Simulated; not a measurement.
## Charge state 0 of Zr_La in LaOF (P4/nmm)

How does the lattice of LaOF (P4/nmm) respond to Zr_La at charge 0, and which states lie at the filling edge? The model is a cell of 24 host atoms with 1 La taken out and 1 Zr put in.

Calculated with an electronic-structure code; plane-wave PAW DFT, r2SCAN; relaxation and single points of a defect supercell.

## Step 1: The starting structure

The cell holds 24 atoms: 7 La, 1 Zr, 8 O and 8 F. Cell: a = 8.196 Å, b = 8.196 Å, c = 8.196 Å, α = 120.3°, β = 120.3°, γ = 89.4°. It derives from LaOF (space group P4/nmm). Nearest the centre at fractional (0.358, 0.608, 0.250): Zr2 at 0.00 Å, O16 at 2.39 Å, O14 at 2.39 Å, O10 at 2.39 Å, O9 at 2.39 Å, F23 at 2.63 Å, F20 at 2.63 Å, F18 at 2.63 Å.

The host's dielectric constants go in as inputs: (3.78, 3.78, 3.33) for the electrons alone, (17.99, 17.99, 12.96) with the ions, computed on the host (DFPT, PBEsol, on the r2SCAN cell), and a cell off the functional's own equilibrium shifts the ionic part.

The cell's shortest repeat is 8.2 Å.

The total moment is held at 1 μB.

## Step 2: Relaxing the atoms, r2SCAN

Random displacements of about 0.03 Å break the site symmetry at the start, so that the relaxation can reach a distorted minimum if there is one. Forces are taken at one point at (¼, ¼, ¼). The electron count is odd, so at least one spin is unpaired; this run locks the moment at 1 μB.

q0_M1.relax/input.yaml

```yaml
crystal:
  lattice:
    - [-4.07681041, 4.07681041, 5.82537677]
    - [4.07681041, -4.07681041, 5.82537677]
    - [4.07681041, 4.07681041, -5.82537677]
  atoms:
    - { symbol: La, position: [0.35779291, 0.10779291, 0.75] }
    - { symbol: La, position: [0.35779291, 0.60779291, 0.25] }
    - { symbol: La, position: [0.85779291, 0.10779291, 0.25] }
    - { symbol: La, position: [0.85779291, 0.60779291, 0.75] }
    - { symbol: La, position: [0.39220709, 0.14220709, 0.25] }
    - { symbol: La, position: [0.39220709, 0.64220709, 0.75] }
    - { symbol: La, position: [0.89220709, 0.14220709, 0.75] }
    - { symbol: La, position: [0.89220709, 0.64220709, 0.25] }
    - { symbol: O, position: [0.25, 0.25, 0.0] }
    - { symbol: O, position: [0.25, 0.75, 0.5] }
    - { symbol: O, position: [0.75, 0.25, 0.5] }
    - { symbol: O, position: [0.75, 0.75, 0.0] }
    - { symbol: O, position: [0.0, 0.0, 0.5] }
    - { symbol: O, position: [0.0, 0.5, 0.0] }
    - { symbol: O, position: [0.5, 0.0, 0.0] }
    - { symbol: O, position: [0.5, 0.5, 0.5] }
    - { symbol: F, position: [0.25, 0.25, 0.5] }
    - { symbol: F, position: [0.25, 0.75, 0.0] }
    - { symbol: F, position: [0.75, 0.25, 0.0] }
    - { symbol: F, position: [0.75, 0.75, 0.5] }
    - { symbol: F, position: [0.0, 0.0, 0.0] }
    - { symbol: F, position: [0.0, 0.5, 0.5] }
    - { symbol: F, position: [0.5, 0.0, 0.5] }
    - { symbol: F, position: [0.5, 0.5, 0.0] }
  supercell: [1, 1, 1]
  defects: [{ substitution: { at: 1, symbol: Zr } }]
basis:
  ecutwfc: 500
  xc_grid: 2
hamiltonian:
  xc: r2scan
kpoints:
  mp_grid: { grid: [1, 1, 1], shift: [0.25, 0.25, 0.25] }
magnetization:
  spin_polarized: true
  initial_magnetization: 1
  spin_locking: { lock_magnetization: hard }
scf:
  occupations: { method: fixed }
  max_iter: 100
output:
  forces: true
  charged_corrections:
    epsilon: [3.78, 3.78, 3.33]
    static_epsilon: [17.99, 17.99, 12.96]
relax:
  f_tol: 0.02
  max_steps: 80
  random_displacement: { amplitude: 0.03, seed: 2386 }
checkpoint:
  write: "../q0_M1.relax.run"
  compress: false
  write_wavefunctions: true
  write_every: 100000
```

The run is started by

```bash
$ dft run input.yaml --threads 4 --pin off --max-ram 13189MiB --backend cpu --events-out ev --progress --plain --runs-dir out
```

Numbers of over 12 decimals in the logs are rounded to 6 here.

The log of the run:

```text
[... repeated set-up lines and file paths are left out, and long positions are rounded to six places ...]
Warning: This run holds its total moment fixed (magnetization.spin_locking.lock_magnetization: hard) and mixes its density by anderson or broyden (scf.mixing.algorithm, typed or taken by auto). [...]
Engine: dft, aarch64-unknown-linux-gnu
Pseudopotentials: kind: paw
Pseudopotential: La, paw, valence charge 11, recommended cutoff 500 eV (meta_gga), La.paw
Pseudopotential: Zr, paw, valence charge 12, recommended cutoff 500 eV (meta_gga), Zr.paw
Pseudopotential: O, paw, valence charge 6, recommended cutoff 500 eV (meta_gga), O.paw
Pseudopotential: F, paw, valence charge 7, recommended cutoff 500 eV (meta_gga), F.paw
Functional definition: r2SCAN
  parameter k0 = 0.174
  parameter k1 = 0.065
  parameter a1 = 4.9479
  exchange = r2scan_x(k0 = k0, k1 = k1, a1 = a1)
  correlation = r2scan_c
Crystal: 24 atoms, lattice volume = 387.280 Å³
Basis set: ecut = 500 eV, 9809 PW (Γ), exchange–correlation on 120×120×120 points (8 copies of the dense FFT grid, shifted against one another)
Bands: 121, of which v1, the nominal top of the filled ones, is band 97 counted from 1 (96 counted from 0)
Symmetry: 1 space group operations
k-points: 1
Non-local potential: La, projectors of the file, l = 0: 3, l = 1: 2, l = 2: 2, l = 3: 3
Non-local potential: Zr, projectors of the file, l = 0: 3, l = 1: 2, l = 2: 2, l = 3: 2
Non-local potential: O, projectors of the file, l = 0: 2, l = 1: 2, l = 2: 1
Non-local potential: F, projectors of the file, l = 0: 2, l = 1: 2, l = 2: 1
PAW form: soft (Blöchl's): semilocal exchange-correlation on the pseudo side does not see the compensation charge
PAW frozen core: La, regenerated for the run's functional (the file was generated under x = pbe(κ = 0.804, μ = 0.219515), c = pbe(β = 0.066725))
PAW frozen core: Zr, regenerated for the run's functional (the file was generated under x = pbe(κ = 0.804, μ = 0.219515), c = pbe(β = 0.066725))
PAW frozen core: O, regenerated for the run's functional (the file was generated under x = pbe(κ = 0.804, μ = 0.219515), c = pbe(β = 0.066725))
PAW frozen core: F, regenerated for the run's functional (the file was generated under x = pbe(κ = 0.804, μ = 0.219515), c = pbe(β = 0.066725))
PAW one-centre angular grid: La, 974 points (default); XC on 160 Gauss nodes
PAW one-centre angular grid: Zr, 590 points (default); XC on 160 Gauss nodes
PAW one-centre angular grid: O, 302 points (default); XC on 160 Gauss nodes
PAW one-centre angular grid: F, 302 points (default); XC on 160 Gauss nodes
Initial density: superposition of atomic densities (chi_scale 0.1, normalization cell, long waves kept (reshape's long-wave potential 0.13 eV rms))
Starting moments: Σ|m| = 1 μB on 24 of 24 sites
Initial wavefunctions: pseudopotential atomic-orbital guess
Functional: x = r2scan, c = r2scan; τ floored in thin density (d = 2e-4 eV/Å³)
SCF iter   1: F=—  HF=-59169.169969 eV  |F-HF|=—  |Δ(HF+E_count)|=         —  Δρ=1.18e-1 (↑1.18e-1 ↓1.14e-1)  dr2=2.92e2  dr2_τ=1.85e0  dr2_m=1.67e-1  M=1.000 μB ∫|m|=1.069 μB  β_m=1.20  ethr=3.10e-3  ⟨swp⟩=4.0  Hψ=790  notcnv=0  defer=26
preconditioner: auto → Resta (q_TF=auto, 2.429 Å⁻¹)  ε∞=5.8  [insulator: Δε(μ)=0.036 eV  Ē_g=10.997 eV  n_scr=96 (ndim 8)  ℏωp=24.1 eV  f_vac=0.000  ε∞_Penn≈5.8]
spin=Collinear: Resta preconditioning applied to the charge; magnetization (m = ρ↑ − ρ↓) channel mixes plain (no charge-response kernel on spin).
SCF iter   2: F=—  HF=-59132.098747 eV  |F-HF|=—  |Δ(HF+E_count)|=    3.71e1  Δρ=2.99e-2 (↑2.99e-2 ↓2.41e-2)  dr2=2.43e1  dr2_τ=9.06e-1  dr2_m=4.62e-1  M=1.000 μB ∫|m|=1.152 μB  β_m=1.20  ethr=3.10e-3  ⟨swp⟩=8.0  Hψ=986  notcnv=0  defer=44  κ⁻¹=1.0e0(r=1)
SCF iter   3: F=—  HF=-59129.752598 eV  |F-HF|=—  |Δ(HF+E_count)|=    2.35e0  Δρ=1.84e-2 (↑1.75e-2 ↓1.84e-2)  dr2=1.26e1  dr2_τ=7.17e-2  dr2_m=1.55e-2  M=1.000 μB ∫|m|=1.150 μB  β_m=1.20  ethr=3.10e-3  ⟨swp⟩=5.0  Hψ=473  notcnv=0  defer=44  κ⁻¹=2.0e-2(r=2)
SCF iter   4: F=—  HF=-59127.970640 eV  |F-HF|=—  |Δ(HF+E_count)|=    1.78e0  Δρ=1.21e-2 (↑1.19e-2 ↓1.21e-2)  dr2=4.79e0  dr2_τ=2.97e-2  dr2_m=5.75e-3  M=1.000 μB ∫|m|=1.112 μB  β_m=1.20  ethr=3.10e-3  ⟨swp⟩=4.0  Hψ=382  notcnv=0  defer=42  κ⁻¹=4.3e-3(r=3)
SCF iter   5: F=—  HF=-59126.881060 eV  |F-HF|=—  |Δ(HF+E_count)|=    1.09e0  Δρ=6.19e-3 (↑6.19e-3 ↓5.98e-3)  dr2=8.83e-1  dr2_τ=9.14e-3  dr2_m=5.22e-3  M=1.000 μB ∫|m|=1.089 μB  β_m=1.20  ethr=2.48e-3  ⟨swp⟩=4.5  Hψ=384  notcnv=0  defer=42  κ⁻¹=1.2e-3(r=4)
SCF iter   6: F=—  HF=-59126.717835 eV  |F-HF|=—  |Δ(HF+E_count)|=   1.63e-1  Δρ=3.79e-3 (↑3.73e-3 ↓3.79e-3)  dr2=1.87e-1  dr2_τ=2.68e-3  dr2_m=6.34e-4  M=1.000 μB ∫|m|=1.091 μB  β_m=1.20  ethr=4.58e-4  ⟨swp⟩=4.5  Hψ=462  notcnv=0  defer=44  κ⁻¹=2.1e-4(r=5)
SCF iter   7: F=—  HF=-59126.748909 eV  |F-HF|=—  |Δ(HF+E_count)|=   3.11e-2  Δρ=2.39e-3 (↑2.39e-3 ↓2.37e-3)  dr2=5.86e-2  dr2_τ=1.10e-3  dr2_m=2.61e-4  M=1.000 μB ∫|m|=1.088 μB  β_m=1.20  ethr=9.67e-5  ⟨swp⟩=7.0  Hψ=406  notcnv=0  defer=45  κ⁻¹=9.4e-5(r=6)
SCF iter   8: F=—  HF=-59126.777912 eV  |F-HF|=—  |Δ(HF+E_count)|=   2.90e-2  Δρ=7.51e-4 (↑7.51e-4 ↓7.40e-4)  dr2=7.35e-3  dr2_τ=1.20e-4  dr2_m=2.86e-5  M=1.000 μB ∫|m|=1.084 μB  β_m=1.20  ethr=3.04e-5  ⟨swp⟩=6.5  Hψ=421  notcnv=0  defer=45  κ⁻¹=6.4e-6(r=7)
SCF iter   9: F=—  HF=-59126.779368 eV  |F-HF|=—  |Δ(HF+E_count)|=   1.46e-3  Δρ=4.18e-4 (↑4.17e-4 ↓4.18e-4)  dr2=2.34e-3  dr2_τ=3.82e-5  dr2_m=1.21e-5  M=1.000 μB ∫|m|=1.084 μB  β_m=1.20  ethr=3.81e-6  ⟨swp⟩=5.5  Hψ=425  notcnv=0  defer=45  κ⁻¹=3.0e-6(r=8)
SCF iter  10: F=—  HF=-59126.780770 eV  |F-HF|=—  |Δ(HF+E_count)|=   1.40e-3  Δρ=1.88e-4 (↑1.88e-4 ↓1.59e-4)  dr2=3.32e-4  dr2_τ=7.33e-6  dr2_m=7.11e-6  M=1.000 μB ∫|m|=1.084 μB  β_m=1.20  ethr=1.21e-6  ⟨swp⟩=6.0  Hψ=492  notcnv=0  defer=45  κ⁻¹=2.0e-5(r=8)
SCF iter  11: F=—  HF=-59126.780867 eV  |F-HF|=—  |Δ(HF+E_count)|=   9.72e-5  Δρ=1.45e-4 (↑1.45e-4 ↓1.03e-4)  dr2=1.58e-4  dr2_τ=2.02e-6  dr2_m=3.06e-6  M=1.000 μB ∫|m|=1.084 μB  β_m=1.20  ethr=1.72e-7  ⟨swp⟩=2.0  Hψ=417  notcnv=0  defer=45  κ⁻¹=8.0e-6(r=8)
SCF iter  12: F=—  HF=-59126.780904 eV  |F-HF|=—  |Δ(HF+E_count)|=   3.72e-5  Δρ=1.22e-4 (↑1.22e-4 ↓8.99e-5)  dr2=1.21e-4  dr2_τ=9.89e-7  dr2_m=1.27e-6  M=1.000 μB ∫|m|=1.084 μB  β_m=1.20  ethr=8.21e-8  ⟨swp⟩=2.5  Hψ=396  notcnv=0  defer=45  κ⁻¹=2.1e-6(r=8)
SCF iter  13: F=—  HF=-59126.780909 eV  |F-HF|=—  |Δ(HF+E_count)|=   4.81e-6  Δρ=6.35e-5 (↑4.41e-5 ↓6.35e-5)  dr2=3.87e-5  dr2_τ=2.56e-7  dr2_m=5.59e-7  M=1.000 μB ∫|m|=1.084 μB  β_m=1.20  ethr=6.26e-8  ⟨swp⟩=4.0  Hψ=492  notcnv=0  defer=45  κ⁻¹=5.4e-6(r=8)
[...]
SCF iter   5: F=—  HF=-59128.017223 eV  |F-HF|=—  |Δ(HF+E_count)|=   7.46e-4  Δρ=1.78e-5 (↑1.68e-5 ↓1.78e-5)  dr2=3.60e-6  dr2_τ=5.85e-8  dr2_m=1.06e-8  M=1.000 μB ∫|m|=1.044 μB  β_m=1.20  ethr=5.55e-9  ⟨swp⟩=2.5  Hψ=385  notcnv=0  defer=44  κ⁻¹=3.7e-4(r=4)
SCF iter   6: F=—  HF=-59128.017223 eV  |F-HF|=—  |Δ(HF+E_count)|=  6.48e-10  Δρ=7.17e-6 (↑7.06e-6 ↓7.17e-6)  dr2=7.03e-7  dr2_τ=1.05e-8  dr2_m=5.56e-9  M=1.000 μB ∫|m|=1.044 μB  β_m=1.20  ethr=1.86e-9  ⟨swp⟩=2.0  Hψ=378  notcnv=0  defer=44  κ⁻¹=7.3e-5(r=5)
SCF iter   7: F=—  HF=-59128.017223 eV  |F-HF|=—  |Δ(HF+E_count)|=   6.54e-8  Δρ=4.25e-6 (↑4.18e-6 ↓4.25e-6)  dr2=2.74e-7  dr2_τ=3.02e-9  dr2_m=5.92e-10  M=1.000 μB ∫|m|=1.044 μB  β_m=1.20  ethr=3.64e-10  ⟨swp⟩=2.0  Hψ=368  notcnv=0  defer=44  κ⁻¹=2.0e-5(r=6)
SCF iter   8: F=—  HF=-59128.017223 eV  |F-HF|=—  |Δ(HF+E_count)|=   1.79e-8  Δρ=1.96e-6 (↑1.89e-6 ↓1.96e-6)  dr2=5.06e-8  dr2_τ=9.61e-10  dr2_m=5.02e-10  M=1.000 μB ∫|m|=1.044 μB  β_m=1.20  ethr=5.18e-11  ⟨swp⟩=3.0  Hψ=793  notcnv=0  κ⁻¹=4.0e-6(r=7)
SCF iter   9: F=-59128.017223 eV  HF=-59128.017223 eV  |F-HF|=5.25e-9  |Δ(HF+E_count)|=   1.27e-8  Δρ=1.29e-6 (↑1.29e-6 ↓1.26e-6)  dr2=1.12e-8  dr2_τ=2.98e-10  dr2_m=1.10e-10  M=1.000 μB ∫|m|=1.044 μB  ethr=2.62e-11  ⟨swp⟩=3.5  Hψ=629  notcnv=0
SCF 8 converged in 9 iterations: F = -59128.017223 eV  dr2 = 1.12e-8
relax step   8: F+E_penalty+E_count = -59128.01722276 eV  Δ(F+E_penalty+E_count) = -3.244e-4 eV  max|allowed force component| = 1.046e-2 eV/Å  Δτ_max = 0.0083 Å  (9 SCF iters, accepted)
NSCF: frozen V_eff on 1 k-points
the band table was solved once a step of the walk had ended and its energy, with any forces and stress, was formed, with the checks that follow a solve (1510 applications of the Hamiltonian). They found nothing against the state; [...]
iter 1 solved again at ethr=5.79e-12 eV; its pass at ethr=3.10e-3 eV (dr2=1.12e-8 eV) is discarded
SCF iter   1: F=—  HF=-59128.017223 eV  |F-HF|=—  |Δ(HF+E_count)|=         —  Δρ=1.29e-6 (↑1.29e-6 ↓1.26e-6)  dr2=1.12e-8  dr2_τ=2.98e-10  dr2_m=1.10e-10  M=1.000 μB ∫|m|=1.044 μB  β_m=1.20  ethr=5.79e-12  ⟨swp⟩=1.0  Hψ=678  notcnv=0
SCF iter   2: F=-59128.017223 eV  HF=-59128.017223 eV  |F-HF|=3.28e-9  |Δ(HF+E_count)|=   2.52e-9  Δρ=9.40e-7 (↑9.30e-7 ↓9.40e-7)  dr2=7.30e-9  dr2_τ=1.64e-10  dr2_m=3.58e-12  M=1.000 μB ∫|m|=1.044 μB  ethr=5.78e-12  ⟨swp⟩=3.0  Hψ=540  notcnv=0
SCF 9 converged in 2 iterations: F = -59128.017223 eV  dr2 = 7.30e-9
NSCF: frozen V_eff on 1 k-points
the band table was solved once a step of the walk had ended and its energy, with any forces and stress, was formed, with the checks that follow a solve (1054 applications of the Hamiltonian). They found nothing against the state; [...]
SCF converged after 2 iterations
Stability not checked: this state was not tested for a lower state beside it, because the mixer in use, unlike msr1, does not test its closes by its own steps (another_mixer; see scf.mixing.algorithm and scf.lower_state_search)
Magnetization: 1.0000 μB (97.0000 up, 96.0000 down)
Absolute magnetization: 1.0522 μB (∫|ρ↑−ρ↓|, with the PAW one-centre terms)
Spin contamination: 0.0021 ħ² per cell (⟨S²⟩ above its minimum at these occupations)
Per-site moments (μB) at R_I (Å): [(0.00480117, 0.991471), (0.261509, 0.860662), (0.000852672, 0.993492), [... 21 left out ...]
Free energy (F): -59128.017223 eV
Harris-Foulkes:  -59128.017223 eV  (|F-HF|=3.28e-9)
Internal energy: -59128.017223 eV  (E = F + TS)
E sigma→0 (E₀):  -59128.017223 eV
Fermi energy:    10.985934 (↑ 10.985934, ↓ 7.305366) eV
--- Per-component energies (eV) ---
  E_band       = -675.023868
  E_kinetic    = 4758.258387
  E_local      = -10573.804223  (includes V_loc(G=0)·N_el)
  E_nonlocal   = 1700.724697
  E_hartree    = 3874.122651
  E_xc         = -2315.605396
  E_vxc        = -3128.353727  (∫ρ·V_xc dr)
  E_paw        = -43939.784999  (= ΣΔE_a)
  E_vpaw       = -1373.690571  (= ΣTr[D̂ρ^β])
  E_aug_tail   = 0.016389  (compensation charges beyond the density's cutoff)
  E_vtau       = 193.580258  (kinetic-family band-sum trace: ∫τ·v_τ [+ j·A + Jᵃ·Aᵃ] dr)
  E_ewald      = -12631.752913
  E_core_change = -0.191814  (= ΣΔE_core)
  E_smearing   = -0.000000  (= −TS)
  E_closure    = -0.000000  (closes the sum)
  Σ components = -59128.017223   (vs F -59128.017223, Δ=0.00e0)
--- Forces (eV/Å), atoms counted from 1 ---
  atom   1  La    -0.00014140     0.00004393    -0.00086605
  atom   2  Zr     0.00024789     0.00026500     0.01054545
  atom   3  La    -0.00005812     0.00016727     0.00065235
  atom   4  La    -0.00027150     0.00029201    -0.00141329
  atom   5  La     0.00276155    -0.00258171    -0.00024355
  atom   6  La    -0.00329887    -0.00294674    -0.00021425
  atom   7  La     0.00308922     0.00276411    -0.00033038
  atom   8  La    -0.00337942     0.00323877    -0.00022333
  atom   9  O     -0.00362006    -0.00003335    -0.00452696
  atom  10  O      0.00369628     0.00000345    -0.00441420
  atom  11  O      0.00001066     0.00001598     0.00298019
  atom  12  O      0.00038183     0.00012250     0.00337803
  atom  13  O      0.00012316     0.00028621     0.00171145
  atom  14  O      0.00016953    -0.00505656    -0.00411455
  atom  15  O      0.00006665    -0.00032269     0.00183486
  atom  16  O      0.00020460     0.00447727    -0.00384448
  atom  17  F      0.00001452     0.00054526     0.00004314
  atom  18  F     -0.00018443    -0.00088792    -0.00060273
  atom  19  F      0.00006375    -0.00039552     0.00010922
  atom  20  F     -0.00018532     0.00095092    -0.00019579
  atom  21  F     -0.00097318    -0.00033367     0.00021662
  atom  22  F      0.00077049    -0.00024796     0.00008726
  atom  23  F      0.00203969     0.00017257     0.00047836
  atom  24  F     -0.00199967     0.00014978     0.00079587
  max |Σ_I F_I| component: 1.84e-3 eV/Å
--- Band table (eV) ---
  k-point 0 ↑: bands = ["-40.8435", "-23.1200", "-23.1199", "-23.0732", [... 113 left out ...] "13.3498", "13.3781", "13.3807", "13.3809"]
  k-point 0 ↓: bands = ["-40.4967", "-23.1155", "-23.1154", "-23.0691", [... 113 left out ...] "13.3748", "13.3858", "13.3860", "13.4025"]
--- Relaxed structure (8 steps of the walk, 8 accepted, 0 SCFs on fresh bases) ---
  F+E_penalty+E_count = -59128.01722276 eV   max|allowed force component| = 1.046e-2 eV/Å
  atoms:
    - { symbol: La, position: [0.363661, 0.114258, 0.749891] }
    - { symbol: Zr, position: [0.308722, 0.559313, 0.249895] }
    - { symbol: La, position: [0.859990, 0.110596, 0.249896] }
    - { symbol: La, position: [0.863658, 0.614262, 0.749903] }
    - { symbol: La, position: [0.393271, 0.137487, 0.249897] }
    - { symbol: La, position: [0.393268, 0.643873, 0.756288] }
    - { symbol: La, position: [0.886893, 0.137483, 0.743512] }
    - { symbol: La, position: [0.886883, 0.643873, 0.249901] }
    - { symbol: O, position: [0.252405, 0.260044, 0.006940] }
    - { symbol: O, position: [0.252405, 0.745949, 0.492845] }
    - { symbol: O, position: [0.752099, 0.254731, 0.501939] }
    - { symbol: O, position: [0.752082, 0.750636, -0.002146] }
    - { symbol: O, position: [0.004138, 0.002729, 0.501892] }
    - { symbol: O, position: [0.009510, 0.503026, 0.006973] }
    - { symbol: O, position: [0.500140, 0.002736, -0.002106] }
    - { symbol: O, position: [0.495359, 0.503019, 0.492827] }
    - { symbol: F, position: [0.249859, 0.251287, 0.499082] }
    - { symbol: F, position: [0.242364, 0.756613, -0.013734] }
    - { symbol: F, position: [0.751497, 0.251284, 0.000711] }
    - { symbol: F, position: [0.769615, 0.756597, 0.513536] }
    - { symbol: F, position: [0.000644, 0.002182, 0.000852] }
    - { symbol: F, position: [0.000643, 0.500312, 0.498969] }
    - { symbol: F, position: [0.505897, 0.019911, 0.513300] }
    - { symbol: F, position: [0.505880, 0.493090, -0.013498] }
```

Elapsed: 2 min, on 4 threads of Arm Neoverse V1, shared host; peak memory 1.2 GiB; 7.7 min of CPU time.

Relaxation path:

```tsv
step	energy less that of the first step (eV)	largest force component (eV/Å)
1	0.0000	2.0649
2	-0.5850	0.9325
3	-0.7827	0.5593
4	-0.9648	0.3624
5	-1.1672	0.4008
6	-1.2171	0.1725
7	-1.2360	0.0369
8	-1.2363	0.0105
```

The atoms that moved most (Å, from the sites as typed, ahead of the random displacement, the mean shift of all atoms taken out):

```tsv
atom	dx	dy	dz	length
Zr2	0.000	0.000	-0.572	0.572
F18	0.000	-0.111	0.070	0.131
F20	0.000	0.111	0.069	0.131
F23	0.109	0.000	0.068	0.129
F24	-0.109	0.000	0.068	0.129
La1	0.000	0.000	0.068	0.068
La4	0.000	0.000	0.068	0.068
O14	0.000	0.058	0.028	0.064
```

Final coordinates:

```xyz
24
Lattice="-4.0768 4.0768 5.8254 4.0768 -4.0768 5.8254 4.0768 4.0768 -5.8254" Properties=species:S:1:pos:R:3 pbc="T T T"
La    2.0404    4.0739   -1.5843
Zr    2.0404   -0.0028    3.6009
La   -2.0364    4.0739    4.1983
La    2.0405    4.0740    4.2410
La   -0.0240    2.0616    1.6361
La    4.1049    2.0616    1.6361
La   -0.0240    6.0864    1.6361
La    0.0281    2.0095    7.4615
O     0.0594   -0.0029    2.9448
O     4.0213   -0.0029    2.9448
O     0.0186    4.0740    2.9412
O    -0.0146   -0.0029    8.7664
O     2.0404    2.0519   -2.8837
O     2.0404   -1.9835    2.9451
O    -2.0364    2.0192    2.9417
O     2.0404    1.9779    2.9450
F     2.0405    2.0288    0.0120
F     2.0405   -2.1525    5.8994
F    -2.0364    2.0422    5.8374
F     2.0405    2.1467    5.8992
F     0.0097   -0.0028    0.0115
F     4.0713   -0.0029    0.0116
F     0.1114    4.0739    0.0729
F    -0.1072   -0.0029    5.8980
```

The largest force component ends at 0.0105 eV/Å, within the tolerance of 0.02 eV/Å. The energy fell by 1.24 eV, counted from the randomly displaced start.

Neighbours of Zr2 at the end:

```tsv
atom	distance (Å)
O14	2.086
O16	2.087
O10	2.087
O9	2.087
F24	3.145
F23	3.145
F20	3.147
F18	3.147
```

(Part 1 of 2 ends here.)

[Logs are printed without paths, hosts, clocks, repeated set-up lines and the standing remarks that a program may print on its own settings, such as how far it seeks lower states.]

[Hosts, paths, dates, database ids (printed as entryN), source tags and the programs' standing remarks are cut or masked in the printed files.]

[A defect's name tells the site on which it was built; relaxed atoms can leave that site.]

[For some hosts the program warned that the k-mesh of the response run may be too coarse for force constants and the static dielectric constant; such warnings are not shown here.]
